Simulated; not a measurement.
# The substitutional impurity Ru_Al in AlH3 (R-3c) at charge +1

How does the lattice of AlH3 (R-3c) respond to Ru_Al at charge +1, and which states lie at the filling edge? The model is a cell of 64 host atoms with 1 Al taken out and 1 Ru put in.

Calculated with an electronic-structure code; plane-wave PAW DFT, PBEsol; relaxation and single points of a defect supercell at fixed charge in a uniform background.

### 1. The starting structure

The cell holds 64 atoms: 15 Al, 48 H and 1 Ru. Its edges and angles: a = 9.317 Å, b = 9.317 Å, c = 9.317 Å, α = 55.6°, β = 55.6°, γ = 55.6°. It derives from AlH3 (space group R-3c). Nearest the centre at fractional (0.500, 0.500, 0.500): Ru58 at 0.00 Å, H56 at 1.72 Å, H23 at 1.72 Å, H28 at 1.72 Å, H43 at 1.72 Å, H13 at 1.72 Å, H38 at 1.72 Å, H27 at 3.09 Å. The cell carries charge +1.

Known beforehand: the electronic dielectric constant, (4.97, 4.97, 5.17), and the static one, (11.61, 11.61, 14.44), computed on the host (DFPT, PBEsol).

The cell's shortest repeat is 8.7 Å.

### 2. Relaxation, PBEsol

Each atom starts 0.08 Å or so off its site in a random direction: a symmetric start keeps its symmetry, and would miss off-centre moves and Jahn–Teller distortions. Forces are taken at the zone centre alone. The cell holds 1 electron fewer than the neutral one, with a uniform background that keeps it neutral on the whole.

qp1.relax/input.yaml

```yaml
crystal:
  lattice:
    - [4.34545329, 2.50884866, 7.8504545]
    - [-4.34545329, 2.50884866, 7.8504545]
    - [0.0, -5.01769722, 7.85045453]
  atoms:
    - { symbol: Al, position: [0.25, 0.25, 0.25] }
    - { symbol: Al, position: [0.0, 0.0, 0.0] }
    - { symbol: H, position: [0.20120597, 0.375, 0.04879403] }
    - { symbol: H, position: [0.375, 0.04879403, 0.20120597] }
    - { symbol: H, position: [0.45120597, 0.29879403, 0.125] }
    - { symbol: H, position: [0.125, 0.45120597, 0.29879403] }
    - { symbol: H, position: [0.29879403, 0.125, 0.45120597] }
    - { symbol: H, position: [0.04879403, 0.20120597, 0.375] }
    - { symbol: Al, position: [0.25, 0.25, 0.75] }
    - { symbol: Al, position: [0.0, 0.0, 0.5] }
    - { symbol: H, position: [0.20120597, 0.375, 0.54879403] }
    - { symbol: H, position: [0.375, 0.04879403, 0.70120597] }
    - { symbol: H, position: [0.45120597, 0.29879403, 0.625] }
    - { symbol: H, position: [0.125, 0.45120597, 0.79879403] }
    - { symbol: H, position: [0.29879403, 0.125, 0.95120597] }
    - { symbol: H, position: [0.04879403, 0.20120597, 0.875] }
    - { symbol: Al, position: [0.25, 0.75, 0.25] }
    - { symbol: Al, position: [0.0, 0.5, 0.0] }
    - { symbol: H, position: [0.20120597, 0.875, 0.04879403] }
    - { symbol: H, position: [0.375, 0.54879403, 0.20120597] }
    - { symbol: H, position: [0.45120597, 0.79879403, 0.125] }
    - { symbol: H, position: [0.125, 0.95120597, 0.29879403] }
    - { symbol: H, position: [0.29879403, 0.625, 0.45120597] }
    - { symbol: H, position: [0.04879403, 0.70120597, 0.375] }
    - { symbol: Al, position: [0.25, 0.75, 0.75] }
    - { symbol: Al, position: [0.0, 0.5, 0.5] }
    - { symbol: H, position: [0.20120597, 0.875, 0.54879403] }
    - { symbol: H, position: [0.375, 0.54879403, 0.70120597] }
    - { symbol: H, position: [0.45120597, 0.79879403, 0.625] }
    - { symbol: H, position: [0.125, 0.95120597, 0.79879403] }
    - { symbol: H, position: [0.29879403, 0.625, 0.95120597] }
    - { symbol: H, position: [0.04879403, 0.70120597, 0.875] }
    - { symbol: Al, position: [0.75, 0.25, 0.25] }
    - { symbol: Al, position: [0.5, 0.0, 0.0] }
    - { symbol: H, position: [0.70120597, 0.375, 0.04879403] }
    - { symbol: H, position: [0.875, 0.04879403, 0.20120597] }
    - { symbol: H, position: [0.95120597, 0.29879403, 0.125] }
    - { symbol: H, position: [0.625, 0.45120597, 0.29879403] }
    - { symbol: H, position: [0.79879403, 0.125, 0.45120597] }
    - { symbol: H, position: [0.54879403, 0.20120597, 0.375] }
    - { symbol: Al, position: [0.75, 0.25, 0.75] }
    - { symbol: Al, position: [0.5, 0.0, 0.5] }
    - { symbol: H, position: [0.70120597, 0.375, 0.54879403] }
    - { symbol: H, position: [0.875, 0.04879403, 0.70120597] }
    - { symbol: H, position: [0.95120597, 0.29879403, 0.625] }
    - { symbol: H, position: [0.625, 0.45120597, 0.79879403] }
    - { symbol: H, position: [0.79879403, 0.125, 0.95120597] }
    - { symbol: H, position: [0.54879403, 0.20120597, 0.875] }
    - { symbol: Al, position: [0.75, 0.75, 0.25] }
    - { symbol: Al, position: [0.5, 0.5, 0.0] }
    - { symbol: H, position: [0.70120597, 0.875, 0.04879403] }
    - { symbol: H, position: [0.875, 0.54879403, 0.20120597] }
    - { symbol: H, position: [0.95120597, 0.79879403, 0.125] }
    - { symbol: H, position: [0.625, 0.95120597, 0.29879403] }
    - { symbol: H, position: [0.79879403, 0.625, 0.45120597] }
    - { symbol: H, position: [0.54879403, 0.70120597, 0.375] }
    - { symbol: Al, position: [0.75, 0.75, 0.75] }
    - { symbol: Ru, position: [0.5, 0.5, 0.5] }
    - { symbol: H, position: [0.70120597, 0.875, 0.54879403] }
    - { symbol: H, position: [0.875, 0.54879403, 0.70120597] }
    - { symbol: H, position: [0.95120597, 0.79879403, 0.625] }
    - { symbol: H, position: [0.625, 0.95120597, 0.79879403] }
    - { symbol: H, position: [0.79879403, 0.625, 0.95120597] }
    - { symbol: H, position: [0.54879403, 0.70120597, 0.875] }
  host:
    repeats: [2, 2, 2]
    atoms:
      - { symbol: Al, position: [0.5, 0.5, 0.5] }
      - { symbol: Al, position: [0.0, 0.0, 0.0] }
      # ... 6 more atoms of the perfect host
total_charge: 1
basis:
  ecutwfc: 420
  xc_grid: 2
hamiltonian:
  xc: pbesol
kpoints:
  mp_grid: { grid: [1, 1, 1] }
scf:
  occupations: { method: fixed }
  max_iter: 100
output:
  forces: true
  charged_corrections:
    epsilon: [4.97, 4.97, 5.17]
    static_epsilon: [11.61, 11.61, 14.44]
    defect_position: [0.5, 0.5, 0.5]
relax:
  f_tol: 0.01
  max_steps: 80
  random_displacement: { amplitude: 0.08, seed: 7915 }
checkpoint:
  write: "../qp1.relax.run"
  compress: false
  write_wavefunctions: true
  write_every: 100000
```

On the command line:

```console
dft run input.yaml --threads 2 --pin off --max-ram 3768MiB --backend cpu --events-out ev --progress --plain --runs-dir out
```

Numbers of over 12 decimals in the logs are rounded to 6 here.

Log:

```text
[... repeated set-up lines and file paths are left out, and long positions are rounded to six places ...]
Engine: dft, aarch64-unknown-linux-gnu
Pseudopotentials: kind: paw
Pseudopotential: Al, paw, valence charge 3, recommended cutoff 420 eV (normal), Al.paw
Pseudopotential: H, paw, valence charge 1, recommended cutoff 420 eV (normal), H.paw
Pseudopotential: Ru, paw, valence charge 16, recommended cutoff 420 eV (normal), Ru.paw
Functional definition: PBEsol
  exchange = pbesol_x
  correlation = pbesol_c
Crystal: 64 atoms, lattice volume = 513.518 Å³
Basis set: ecut = 420 eV, 10017 PW (Γ), exchange–correlation on 128×128×128 points (8 copies of the dense FFT grid, shifted against one another)
Bands: 118, of which v1, the nominal top of the filled ones, is band 54 counted from 1 (53 counted from 0)
Symmetry: 1 space group operations
k-points: 1
Non-local potential: Al, projectors of the file, l = 0: 2, l = 1: 2, l = 2: 1
Non-local potential: H, projectors of the file, l = 0: 2, l = 1: 1
Non-local potential: Ru, projectors of the file, l = 0: 3, l = 1: 2, l = 2: 2, l = 3: 1
PAW form: soft (Blöchl's): semilocal exchange-correlation on the pseudo side does not see the compensation charge
PAW frozen core: Al, regenerated for the run's functional, and the local potential with it (the file was generated under x = pbe(κ = 0.804, μ = 0.219515), c = pbe(β = 0.066725))
PAW frozen core: Ru, regenerated for the run's functional, and the local potential with it (the file was generated under x = pbe(κ = 0.804, μ = 0.219515), c = pbe(β = 0.066725))
PAW one-centre angular grid: Al, 110 points (default); XC on 64 Gauss nodes
PAW one-centre angular grid: H, 110 points (default); XC on 64 Gauss nodes
PAW one-centre angular grid: Ru, 590 points (default); XC on 64 Gauss nodes
Initial density: superposition of atomic densities (neutral atoms scaled as one to the charged cell's electrons: chi_scale 0, normalization atom), corrected by the library's trained network
Initial wavefunctions: pseudopotential atomic-orbital guess
Functional: x = pbesol(κ = 0.804, μ = 0.123457), c = pbesol(β = 0.046)
SCF iter   1: F=—  HF=-14433.419027 eV  |F-HF|=—  |Δ(HF+E_count)|=         —  Δρ=2.14e-2  dr2=9.48e-1  ethr=1.77e-3  ⟨swp⟩=5.0  Hψ=384  notcnv=0  defer=62
preconditioner: auto → Resta (q_TF=auto, 2.104 Å⁻¹)  ε∞=3.1  [insulator: Δε(μ)=0.118 eV  Ē_g=11.311 eV  n_scr=70 (ndim 8)  ℏωp=16.4 eV  f_vac=0.000  ε∞_Penn≈3.1]
SCF iter   2: F=—  HF=-14433.380369 eV  |F-HF|=—  |Δ(HF+E_count)|=   3.87e-2  Δρ=3.17e-2  dr2=2.92e0  ethr=8.78e-4  ⟨swp⟩=2.0  Hψ=181  notcnv=0  defer=62  recentre
SCF iter   3: F=—  HF=-14433.320408 eV  |F-HF|=—  |Δ(HF+E_count)|=   6.00e-2  Δρ=1.54e-2  dr2=1.13e0  ethr=8.78e-4  ⟨swp⟩=2.0  Hψ=93  notcnv=0  defer=62
SCF iter   4: F=—  HF=-14433.239632 eV  |F-HF|=—  |Δ(HF+E_count)|=   8.08e-2  Δρ=2.90e-2  dr2=2.34e0  ethr=8.78e-4  ⟨swp⟩=2.0  Hψ=129  notcnv=0  defer=62
SCF iter   5: F=—  HF=-14433.224269 eV  |F-HF|=—  |Δ(HF+E_count)|=   1.54e-2  Δρ=1.54e-2  dr2=4.29e-1  ethr=8.78e-4  ⟨swp⟩=1.0  Hψ=58  notcnv=0  defer=60
SCF iter   6: F=—  HF=-14433.197899 eV  |F-HF|=—  |Δ(HF+E_count)|=   2.64e-2  Δρ=1.14e-2  dr2=2.47e-1  ethr=3.98e-4  ⟨swp⟩=1.0  Hψ=58  notcnv=0  defer=60
SCF iter   7: F=—  HF=-14433.200719 eV  |F-HF|=—  |Δ(HF+E_count)|=   2.82e-3  Δρ=3.01e-2  dr2=1.99e0  ethr=2.29e-4  ⟨swp⟩=2.0  Hψ=59  notcnv=0  defer=62  recentre
SCF iter   8: F=—  HF=-14433.184060 eV  |F-HF|=—  |Δ(HF+E_count)|=   1.67e-2  Δρ=1.37e-2  dr2=3.48e-1  ethr=2.29e-4  ⟨swp⟩=1.0  Hψ=58  notcnv=0  defer=60
SCF iter   9: F=—  HF=-14433.216441 eV  |F-HF|=—  |Δ(HF+E_count)|=   3.24e-2  Δρ=2.54e-2  dr2=1.30e0  ethr=2.29e-4  ⟨swp⟩=2.0  Hψ=59  notcnv=0  defer=60  recentre
SCF iter  10: F=—  HF=-14433.186779 eV  |F-HF|=—  |Δ(HF+E_count)|=   2.97e-2  Δρ=2.43e-2  dr2=1.18e0  ethr=2.29e-4  ⟨swp⟩=1.0  Hψ=126  notcnv=0  defer=60
[...]
SCF iter  91: F=—  HF=-14433.171126 eV  |F-HF|=—  |Δ(HF+E_count)|=   1.42e-5  Δρ=1.08e-2  dr2=2.30e-1  ethr=1.51e-4  ⟨swp⟩=1.0  Hψ=58  notcnv=0  defer=60
SCF iter  92: F=—  HF=-14433.171315 eV  |F-HF|=—  |Δ(HF+E_count)|=   1.89e-4  Δρ=1.95e-2  dr2=7.53e-1  ethr=1.51e-4  ⟨swp⟩=1.0  Hψ=58  notcnv=0  defer=60  recentre
SCF iter  93: F=—  HF=-14433.171283 eV  |F-HF|=—  |Δ(HF+E_count)|=   3.20e-5  Δρ=2.41e-2  dr2=1.16e0  ethr=1.51e-4  ⟨swp⟩=1.0  Hψ=58  notcnv=0  defer=60
SCF iter  94: F=—  HF=-14433.171181 eV  |F-HF|=—  |Δ(HF+E_count)|=   1.02e-4  Δρ=2.59e-2  dr2=1.36e0  ethr=1.51e-4  ⟨swp⟩=1.0  Hψ=58  notcnv=0  defer=60
SCF iter  95: F=—  HF=-14433.171105 eV  |F-HF|=—  |Δ(HF+E_count)|=   7.60e-5  Δρ=8.72e-3  dr2=1.61e-1  ethr=1.51e-4  ⟨swp⟩=1.0  Hψ=58  notcnv=0  defer=60
SCF iter  96: F=—  HF=-14433.171118 eV  |F-HF|=—  |Δ(HF+E_count)|=   1.30e-5  Δρ=9.25e-3  dr2=1.85e-1  ethr=1.49e-4  ⟨swp⟩=1.0  Hψ=58  notcnv=0  defer=60
SCF iter  97: F=—  HF=-14433.171135 eV  |F-HF|=—  |Δ(HF+E_count)|=   1.65e-5  Δρ=1.10e-2  dr2=2.40e-1  ethr=1.49e-4  ⟨swp⟩=1.0  Hψ=58  notcnv=0  defer=60
SCF iter  98: F=—  HF=-14433.172407 eV  |F-HF|=—  |Δ(HF+E_count)|=   1.27e-3  Δρ=2.34e-2  dr2=1.08e0  ethr=1.49e-4  ⟨swp⟩=1.0  Hψ=180  notcnv=0  recentre
SCF iter  99: F=—  HF=-14433.171444 eV  |F-HF|=—  |Δ(HF+E_count)|=   9.63e-4  Δρ=2.18e-2  dr2=9.31e-1  ethr=1.49e-4  ⟨swp⟩=1.0  Hψ=180  notcnv=0
SCF iter 100: F=—  HF=-14433.171287 eV  |F-HF|=—  |Δ(HF+E_count)|=   1.56e-4  Δρ=8.50e-3  dr2=1.57e-1  ethr=1.49e-4  ⟨swp⟩=1.0  Hψ=180  notcnv=0
Error: did not converge after 100 iterations: dr2 = 1.57e-1 (threshold 2.50e-6), under the density mixer `msr1`, which `scf.mixing.algorithm: auto` chose by the deck's other keys (type `scf.mixing.algorithm: msr1` to keep it); [...]
```

Run time: 15 s. Hardware: 2 threads of Arm Neoverse V2, shared host; peak memory 0.54 GiB.

In the SCF lines HF is the Harris–Foulkes energy and dr2 the Hartree energy of the density residual, in eV; the loop may stop once dr2 is under the threshold and the program's other checks hold. Hψ counts applications of the Hamiltonian.

Residual by cycle:

cycle, log10 residual and a bar from the least value:
```
        1        0.0 #####################
       10        0.1 #######################
       19        0.1 #######################
       28        0.3 ##############################
       37       -0.8 
       46       -0.5 ########
       55        0.0 ######################
       64       -0.2 #################
       73       -0.3 ############
       82       -0.1 ####################
       91       -0.6 ####
      100       -0.8
```

The run stopped without converging, so none of its numbers is a property of the system.

After 100 cycles the residual stands at 0.16, against 0.90 at cycle 51 and a least value of 0.16. The cap of 100 cycles in the input ended the loop.

The program's message: “Error: did not converge after 100 iterations: dr2 = 1.57e-1 (threshold 2.50e-6), under the density mixer `msr1`, which `scf.mixing.algorithm: auto` chose by the deck's other keys (type `scf.mixing.alg …”

(Continued in part 2 of 3.)

[Logs are printed without paths, hosts, clocks, repeated set-up lines and the standing remarks that a program may print on its own settings, such as how far it seeks lower states.]

[Hosts, paths, dates, database ids (printed as entryN), source tags and the programs' standing remarks are cut or masked in the printed files.]

[A defect's name tells the site on which it was built; relaxed atoms can leave that site.]

[For some hosts the program warned that the k-mesh of the response run may be too coarse for force constants and the static dielectric constant; such warnings are not shown here.]
